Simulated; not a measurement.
# Charge state 0 of Cu_Al in AlN (F-43m), part 2 of 2

One charge state (0) of a substitutional impurity in AlN (F-43m), run in a cell of 54 host atoms with 1 Al taken out and 1 Cu put in.

Plane-wave PAW DFT, r2SCAN; relaxation and single points of a defect supercell.

So far: Starting point; Geometry, r2SCAN.

### Step 3. Single point

Level of this step: plane-wave PAW DFT, r2SCAN; single point of a neutral defect supercell on the structure relaxed with r2SCAN; PAW set soft_1.

The relaxed structure is kept and the sampling changed to a 2×2×2 shifted mesh. This run also reports how far each state near the gap is spread, and the spin density at the nuclei.

The sampling is now a 2×2×2 shifted mesh.

q0_M2.point/input.yaml

```yaml
crystal:
  checkpoint: "../q0_M2.relax.run"
  host: checkpoint
basis:
  ecutwfc: 500
  xc_grid: 2
hamiltonian:
  xc: r2scan
  pseudopotentials: { kind: paw, paw: { folder: soft_1 } }
kpoints:
  mp_grid: { grid: [2, 2, 2], shift: [0.5, 0.5, 0.5] }
magnetization:
  spin_polarized: true
  initial_magnetization: 2
  spin_locking: { lock_magnetization: hard }
scf:
  occupations: { method: fermi_dirac, width: 0.01 }
  max_iter: 60
output:
  forces: true
  eigenvalues: true
  charged_corrections:
    epsilon: 4.64
    static_epsilon: 8.51
    defect_position: [0.333333, 0.666667, 0.666667]
  eigenstates: { localisation: true }
  populations: true
  efg: {}
  band_densities: [{ bands: [v1, v1] }, { bands: [c1, c1] }]
  write_density: true
  write_potential: true
  volumetric_format: npy
checkpoint:
  read: "../q0_M2.relax.run"
  write: "../q0_M2.point.run"
  compress: false
  write_wavefunctions: false
  write_every: 100000
```

Launch:

```
$ dft run input.yaml --threads 4 --pin off --max-ram 7536MiB --backend cpu --events-out ev --progress --plain --runs-dir out
```

Numbers of over 12 decimals in the logs are rounded to 6 here.

Output:

```text
[...]
crystal.checkpoint: the structure is that of <dir>, a `relax` run, at its step 6: its result, under r2scan at a charge of 0 e; 54 atoms read, 1 with a starting moment; crystal.structure_sha256 for this input is
[...]
Crystal: 54 atoms, lattice volume = 563.102 Å³
Basis set: ecut = 500 eV, 14331 PW (Γ), exchange–correlation on 144×144×144 points (8 copies of the dense FFT grid, shifted against one another)
Bands: 171, of which v1, the nominal top of the filled ones, is band 116 counted from 1 (115 counted from 0)
Symmetry: 1 space group operations
[...]
k-points: 4 of 8 (time reversal used)
[...]
Stability of the state it starts from, as read at its close in the collinear treatment: not read, because the mixer in use, unlike msr1, does not test its closes by its own steps (another_mixer); its run was given moments
Starting moments: Σ|m| = 2 μB on 1 of 54 sites; this step starts from the density that it was given
[...]
SCF iter  15: F=-31152.385145 eV  HF=-31152.385145 eV  |F-HF|=8.95e-9  |Δ(HF+E_count)|=   4.71e-8  Δρ=1.14e-6 (↑9.07e-7 ↓1.14e-6)  dr2=1.21e-8  dr2_τ=1.01e-10  dr2_m=4.14e-10  M=2.000 μB ∫|m|=2.148 μB  ethr=4.24e-11  ⟨swp⟩=6.9  Hψ=5957  notcnv=0
SCF 1 converged in 15 iterations: F = -31152.385145 eV  dr2 = 1.21e-8
[...]
this state was not tested for a lower state beside it, because the mixer in use, unlike msr1, does not test its closes by its own steps (another_mixer; see scf.mixing.algorithm and scf.lower_state_search)
SCF converged after 15 iterations
Magnetization: 2.0000 μB (117.0000 up, 115.0000 down)
Absolute magnetization: 2.1530 μB (∫|ρ↑−ρ↓|, with the PAW one-centre terms)
[...]
Per-site moments (μB) at R_I (Å): [(3.6800362795386364e-5, 0.779868), (-7.847986626650902e-5, 0.779701), (2.7017067084923807e-5, 0.779489), [... 51 left out ...]
Free energy (F): -31152.385145 eV
[...]
Internal energy: -31152.385144 eV  (E = F + TS)
E sigma→0 (E₀):  -31152.385145 eV
Entropy (-TS):   -0.000001 eV (-0.000 meV/atom)
Fermi energy:    7.791830 (↑ 9.318730, ↓ 7.791830) eV
[...]
--- Forces (eV/Å), atoms counted from 1 ---
  atom   1  Al     0.05505919     0.02583300     0.02873602
  atom   2  N     -0.05750492    -0.04576490    -0.04789653
  [... 2 atoms left out ...]
  atom   5  Al     0.04899617     0.00412159    -0.07723450
  [... 7 atoms left out ...]
  atom  13  Al     0.04640755    -0.08082480     0.00345472
  [... 4 atoms left out ...]
  atom  18  N     -0.08976382     0.07431659     0.06863511
  [... 2 atoms left out ...]
  atom  21  Al    -0.07727344     0.00122988     0.05169489
  [... 3 atoms left out ...]
  atom  25  Al    -0.08195309     0.04322360     0.00261794
  [... 4 atoms left out ...]
  atom  30  N      0.06391752    -0.09639206     0.06819314
  [... 3 atoms left out ...]
  atom  34  N      0.07082374     0.08039643    -0.09748920
  atom  35  Cu    -0.06382254    -0.06563681    -0.06151569
  atom  36  N     -0.05916425    -0.07207609    -0.06077661
  [... 10 atoms left out ...]
  atom  47  Al     0.00010356     0.04347371    -0.08377120
  [... 7 atoms left out ...]
  max |Σ_I F_I| component: 4.98e-3 eV/Å
--- PAW observables at the nuclei: V_zz in 10²¹ V/m², potentials from the cell's mean, atoms counted from 1 ---
  [... 8 lines on atoms farther from the defect left out ...]
  atom   5  Al V_zz =    +0.466832   η = 0.1580   by run symmetry: allowed
            electrostatic potential = -1230.924749 V   contact ρ = 10108.279446 e/Å³   contact ρ_s (e/Å³): all electrons -0.031984, valence -0.033147
  [... 14 lines on atoms farther from the defect left out ...]
  atom  13  Al V_zz =    +0.468368   η = 0.1599   by run symmetry: allowed
[...]
atom  18  N  V_zz =    +4.679053   η = 0.1815   by run symmetry: allowed
[...]
atom  21  Al V_zz =    +0.469077   η = 0.1613   by run symmetry: allowed
[...]
atom  25  Al V_zz =    +0.464002   η = 0.1524   by run symmetry: allowed
[...]
atom  30  N  V_zz =    +4.546110   η = 0.1912   by run symmetry: allowed
[...]
atom  34  N  V_zz =    +4.645518   η = 0.1834   by run symmetry: allowed
[...]
atom  35  Cu V_zz =   -12.255928   η = 0.0725   by run symmetry: allowed
[...]
atom  36  N  V_zz =    +0.455826   η = 0.0273   by run symmetry: allowed
[...]
atom  47  Al V_zz =    +0.464678   η = 0.1484   by run symmetry: allowed
[...]
--- Band table (eV; the first three rows and the last of 8) ---
[...]
[... further k-points left out ...]
--- Löwdin populations: 54 sites ---
  site symbol       q [e]    m [muB]
     0     Al      1.8884    -0.0001
     1      N      6.0467    -0.0001
  [... 2 atoms left out ...]
     4     Al      1.9077    -0.0053
  [... 7 atoms left out ...]
    12     Al      1.9078    -0.0054
  [... 4 atoms left out ...]
    17      N      5.9825     0.3656
  [... 2 atoms left out ...]
    20     Al      1.9077    -0.0053
  [... 3 atoms left out ...]
    24     Al      1.9080    -0.0051
  [... 4 atoms left out ...]
    29      N      5.9870     0.3567
  [... 3 atoms left out ...]
    33      N      5.9838     0.3630
    34     Cu     17.7359     0.6233
    35      N      6.1011     0.1289
  [... 10 atoms left out ...]
    46     Al      1.9081    -0.0051
  [... 7 atoms left out ...]
  spilling = 0.007795 (of n_electrons = 232.000000)
--- Band densities, each state counted as filled ---
  window                                       electrons  max residual (eV)  cut levels
  bands: [v1, v1]                    1.000000 + 1.000000             2.8e-4           1
  bands: [c1, c1]                    1.000000 + 1.000000             2.2e-4           1
```

Wall time 2 min (4 threads of Arm Neoverse V2, shared host); peak memory 3.1 GiB.

Under r2SCAN at a 2×2×2 shifted mesh the largest force component on this structure is 0.14 eV/Å, so it isn't at rest in these settings.

From eigenstates.tsv, first k-point; energies on the run's zero. The participation number counts the atoms that a state is spread over, of 54; bands count from 0.

```csv
spin,band,energy (eV),occupation,participation,largest share on,share
down,109,6.451,1.00,30.2,N50,0.05
down,110,6.642,1.00,22.4,Cu35,0.11
down,111,6.644,1.00,22.7,Cu35,0.11
down,112,6.697,1.00,30.3,N28,0.05
down,113,6.697,1.00,30.5,N36,0.05
down,114,7.652,1.00,4.7,Cu35,0.35
down,115,8.261,0.00,4.7,Cu35,0.36
down,116,8.261,0.00,4.7,Cu35,0.36
down,117,11.999,0.00,48.9,Al9,0.03
down,118,12.052,0.00,49.2,Al15,0.03
down,119,12.052,0.00,49.2,Al27,0.03
up,111,6.524,1.00,26.5,N36,0.09
up,112,6.648,1.00,26.0,N2,0.06
up,113,6.648,1.00,26.1,N44,0.06
up,114,7.144,1.00,7.9,N18,0.21
up,115,7.151,1.00,8.0,N30,0.23
up,116,7.279,1.00,5.2,Cu35,0.30
up,117,11.981,0.00,49.5,Al9,0.03
up,118,12.032,0.00,49.5,Al9,0.03
up,119,12.032,0.00,49.5,Al27,0.03
up,120,12.122,0.00,53.6,Cu35,0.02
up,121,12.819,0.00,48.8,Al15,0.03
```

Under r2SCAN at the first k-point of a 2×2×2 shifted mesh, the highest filled state is spin down, spread over 5 of 54 atoms, and the lowest empty one, 0.61 eV above it, is spin down, spread over 5 of 54 atoms.

Valence electrons by atom (Löwdin), nearest atoms first, with the excess over far atoms of the same element, which can also hold differences between inequivalent host sites (the log counts sites from 0):

```csv
atom,distance from the centre (Å),electrons,excess
Cu35,0.04,17.736,-
N18,1.97,5.983,-0.063
N30,1.97,5.987,-0.059
N34,1.97,5.984,-0.062
N36,2.01,6.101,0.055
Al25,3.09,1.908,0.020
Al5,3.09,1.908,0.020
Al21,3.09,1.908,0.020
```

The largest moments in the atoms' spheres: Cu35 0.71, N18 0.23, N34 0.23, N30 0.23, N36 0.09, N50 0.03 μB.

Contact couplings A = (2/3) μ0 ge μB gN μN ρs / (2S h), for each element's most abundant magnetic isotope:

```csv
atom,isotope,distance from the centre (Å),contact spin density (e/Å³),A (MHz)
Cu35,63Cu,0.04,-1.73,-152.4
N18,14N,1.97,0.488,11.7
N34,14N,1.97,0.483,11.6
N30,14N,1.97,0.472,11.3
Al17,27Al,3.11,-0.0717,-6.2
Al33,27Al,3.11,-0.0711,-6.1
Al29,27Al,3.11,-0.0693,-6.0
Al53,27Al,3.09,0.0449,3.9
Al31,27Al,3.09,0.0444,3.8
Al23,27Al,3.09,0.0435,3.8
```

Spin density in the ac plane at fractional y = 0.667, through the centre, with atoms of Al and Cu within 0.45 Å of it.

Ten even steps from '_' (0.0 e/Å³) to '@' (1.9 e/Å³), each cell a mean:
```
____________________________________________________
____________________________________________________
____________________________________________________
____________________________________________________
____________________________________________________
____________________________________________________
______________..==..________________________________
______________::@@@@..______________________________
________________--##::______________________________
__________________..________________________________
____________________________________________________
____________________________________________________
____________________________________________________
____________________________________________________
____________________________________________________
____________________________________________________
____________________________________________________
____________________________________________________
____________________________________________________
____________________________________________________
____________________________________________________
____________________________________________________
____________________________________________________
____________________________________________________
```
Columns run along a (9.3 Å), rows up along c (9.3 Å). Atoms in or near the plane, at fractional coordinates: Al at (0.00, 0.00), Al at (0.00, 0.33), Al at (0.00, 0.67), Al at (0.33, 0.00), Al at (0.33, 0.33), Cu at (0.34, 0.67), Al at (0.67, 0.00), Al at (0.67, 0.33), Al at (0.67, 0.67).

Valence density in the ac plane at fractional y = 0.667, through the centre, with atoms of Al and Cu within 0.45 Å of it. It is the smooth field of the valence electrons, not physical close to the nuclei.

Values in e/Å³, 13 rows by 16 columns, each cell a mean:
```
 0  0  0  0  0  0  0  0  0  0  0  0  0  0  0  0
 0  0  0  0  0  0  1  0  0  0  0  0  0  0  0  0
 1  1  1  0  0  0  1  1  1  0  0  1  1  1  0  0
 0  1  1  1  6 16  2  1  1  0  0  0  1  1  0  0
 0  0  0  0  4 31 10  0  0  0  0  0  0  0  0  0
 0  0  0  0  0  1  1  0  0  0  0  0  0  0  0  0
 1  1  1  0  0  0  1  1  0  0  0  1  1  0  0  0
 0  1  1  0  0  0  1  1  1  0  0  1  1  1  0  0
 0  0  0  0  0  0  0  0  0  0  0  0  0  0  0  0
 0  0  0  0  0  0  0  0  0  0  0  0  0  0  0  0
 0  1  0  0  0  0  1  1  0  0  0  1  1  0  0  0
 0  1  1  0  0  0  1  1  1  0  0  1  1  1  0  0
 0  0  1  0  0  0  0  1  1  0  0  0  1  1  0  0
```
Columns run along a (9.3 Å), rows up along c (9.3 Å). Atoms in or near the plane, at fractional coordinates: Al at (0.00, 0.00), Al at (0.00, 0.33), Al at (0.00, 0.67), Al at (0.33, 0.00), Al at (0.33, 0.33), Cu at (0.34, 0.67), Al at (0.67, 0.00), Al at (0.67, 0.33), Al at (0.67, 0.67).

Electrostatic potential energy in the ac plane at fractional y = 0.667, through the centre, with atoms of Al and Cu within 0.45 Å of it. With pseudopotentials it is smooth inside the atoms' cores, unlike the true potential.

Values in eV, 13 rows by 16 columns, each cell a mean:
```
 5 -5  6  8 -1  4 -2  1  9  2  1  2 -3  8  6 -2
 3  2  8 10  9  5  1  6  9  9  6  2  3  9 10  8
 6 -2  5  8  2  5  5  0  7  3  3  5 -3  6  5  3
 0  1  6  3 -9 -9 -2  6  5 -4  4 -1  2  5 -3  1
11 -4  7  9 -5 -9 -9  3  9 -1  6  6 -2  8  3  1
-2 -2  7 10  9  1 -3  5 10  8  2 -2  0  8  9  4
 7  1  6  8  7  9  5  6  9  7  7  6  1  8  7  7
-1  0  0  2 -4 -2  1 -2  4 -4 -2  0 -1  3 -2 -3
11 -3  7  4  0 14 -1  5  8 -2 11  6  0  8  0  6
-1 -5  6  9  2 -1 -4  2  9  6 -1 -2 -3  8  8  0
 7  3  8  9  8  8  4  6  9  9  9  5  4  9  9  8
 2 -2  0  4 -3  0  1 -3  5 -2 -1  3 -4  4  1 -3
 6 -1  7  3  0 10 -1  5  6 -3 10  1  3  7 -2  6
```
Columns run along a (9.3 Å; values clipped at the 3rd and 97th percentile), rows up along c (9.3 Å). Atoms in or near the plane, at fractional coordinates: Al at (0.00, 0.00), Al at (0.00, 0.33), Al at (0.00, 0.67), Al at (0.33, 0.00), Al at (0.33, 0.33), Cu at (0.34, 0.67), Al at (0.67, 0.00), Al at (0.67, 0.33), Al at (0.67, 0.67).

From the caveats of place-levels on the r2SCAN run of this state at a 2×2×2 shifted mesh, each cut to its opening words:

- charge 0 (2 μB): flagged: stability check not made

### Step 4. Outcome

| Property | Result |
| --- | --- |
| charge | 0 |
| total moment | 2.00 μB, locked in the input |
| energy gained in the first finished relaxation of this state as set up | 1.97 eV, from the randomly displaced start |
| largest displacement from the ideal sites | 0.12 Å |
| neighbours of Cu35 | N 1.96, N 1.98, N 1.99, N 1.99, Al 3.06, Al 3.06, Al 3.06, Al 3.09, Al 3.09, Al 3.09, Al 3.09, Al 3.09, Al 3.09 Å |
| move of Cu35 off its site | 0.04 Å |
| highest filled state at the first k-point | spin down, spread over 5 of 54 atoms |
| lowest empty state at the first k-point | 0.61 eV above it, spin down, spread over 5 of 54 atoms |
| largest moment in an atom's sphere | 0.71 μB on Cu35 |
| largest contact hyperfine coupling | -152 MHz (63Cu, Cu35) |

In words: At charge 0 the cell relaxes by 1.97 eV from its start (a figure that depends in part on that start) in its first finished relaxation; after the last one (r2SCAN) atoms stand up to 0.12 Å from the ideal sites; at the first k-point the highest filled state is spread over 5 of 54 atoms and the lowest empty one lies 0.61 eV above it. place-levels (r2SCAN) holds charge 0 at 2 μB (lowest) and 0 μB (0.36 eV over the lowest), and puts (+1/0) at 0.57 eV and (0/−1) at 1.61 eV above the valence top, with a gap of 3.92 eV. The energy fell by 1.972 eV from the randomly displaced start; against the sites as typed, N36 ends farthest off, by 0.12 Å, once the mean shift is taken out. Limits: r2SCAN makes the gap too small and tends to spread out bound carriers; force components of up to 0.14 eV/Å remain in a run at the final settings.

[Logs are printed without paths, hosts, clocks, repeated set-up lines and the standing remarks that a program may print on its own settings, such as how far it seeks lower states.]

[Hosts, paths, dates, database ids (printed as entryN), source tags and the programs' standing remarks are cut or masked in the printed files.]

[A defect's name tells the site on which it was built; relaxed atoms can leave that site.]

[For some hosts the program warned that the k-mesh of the response run may be too coarse for force constants and the static dielectric constant; such warnings are not shown here.]
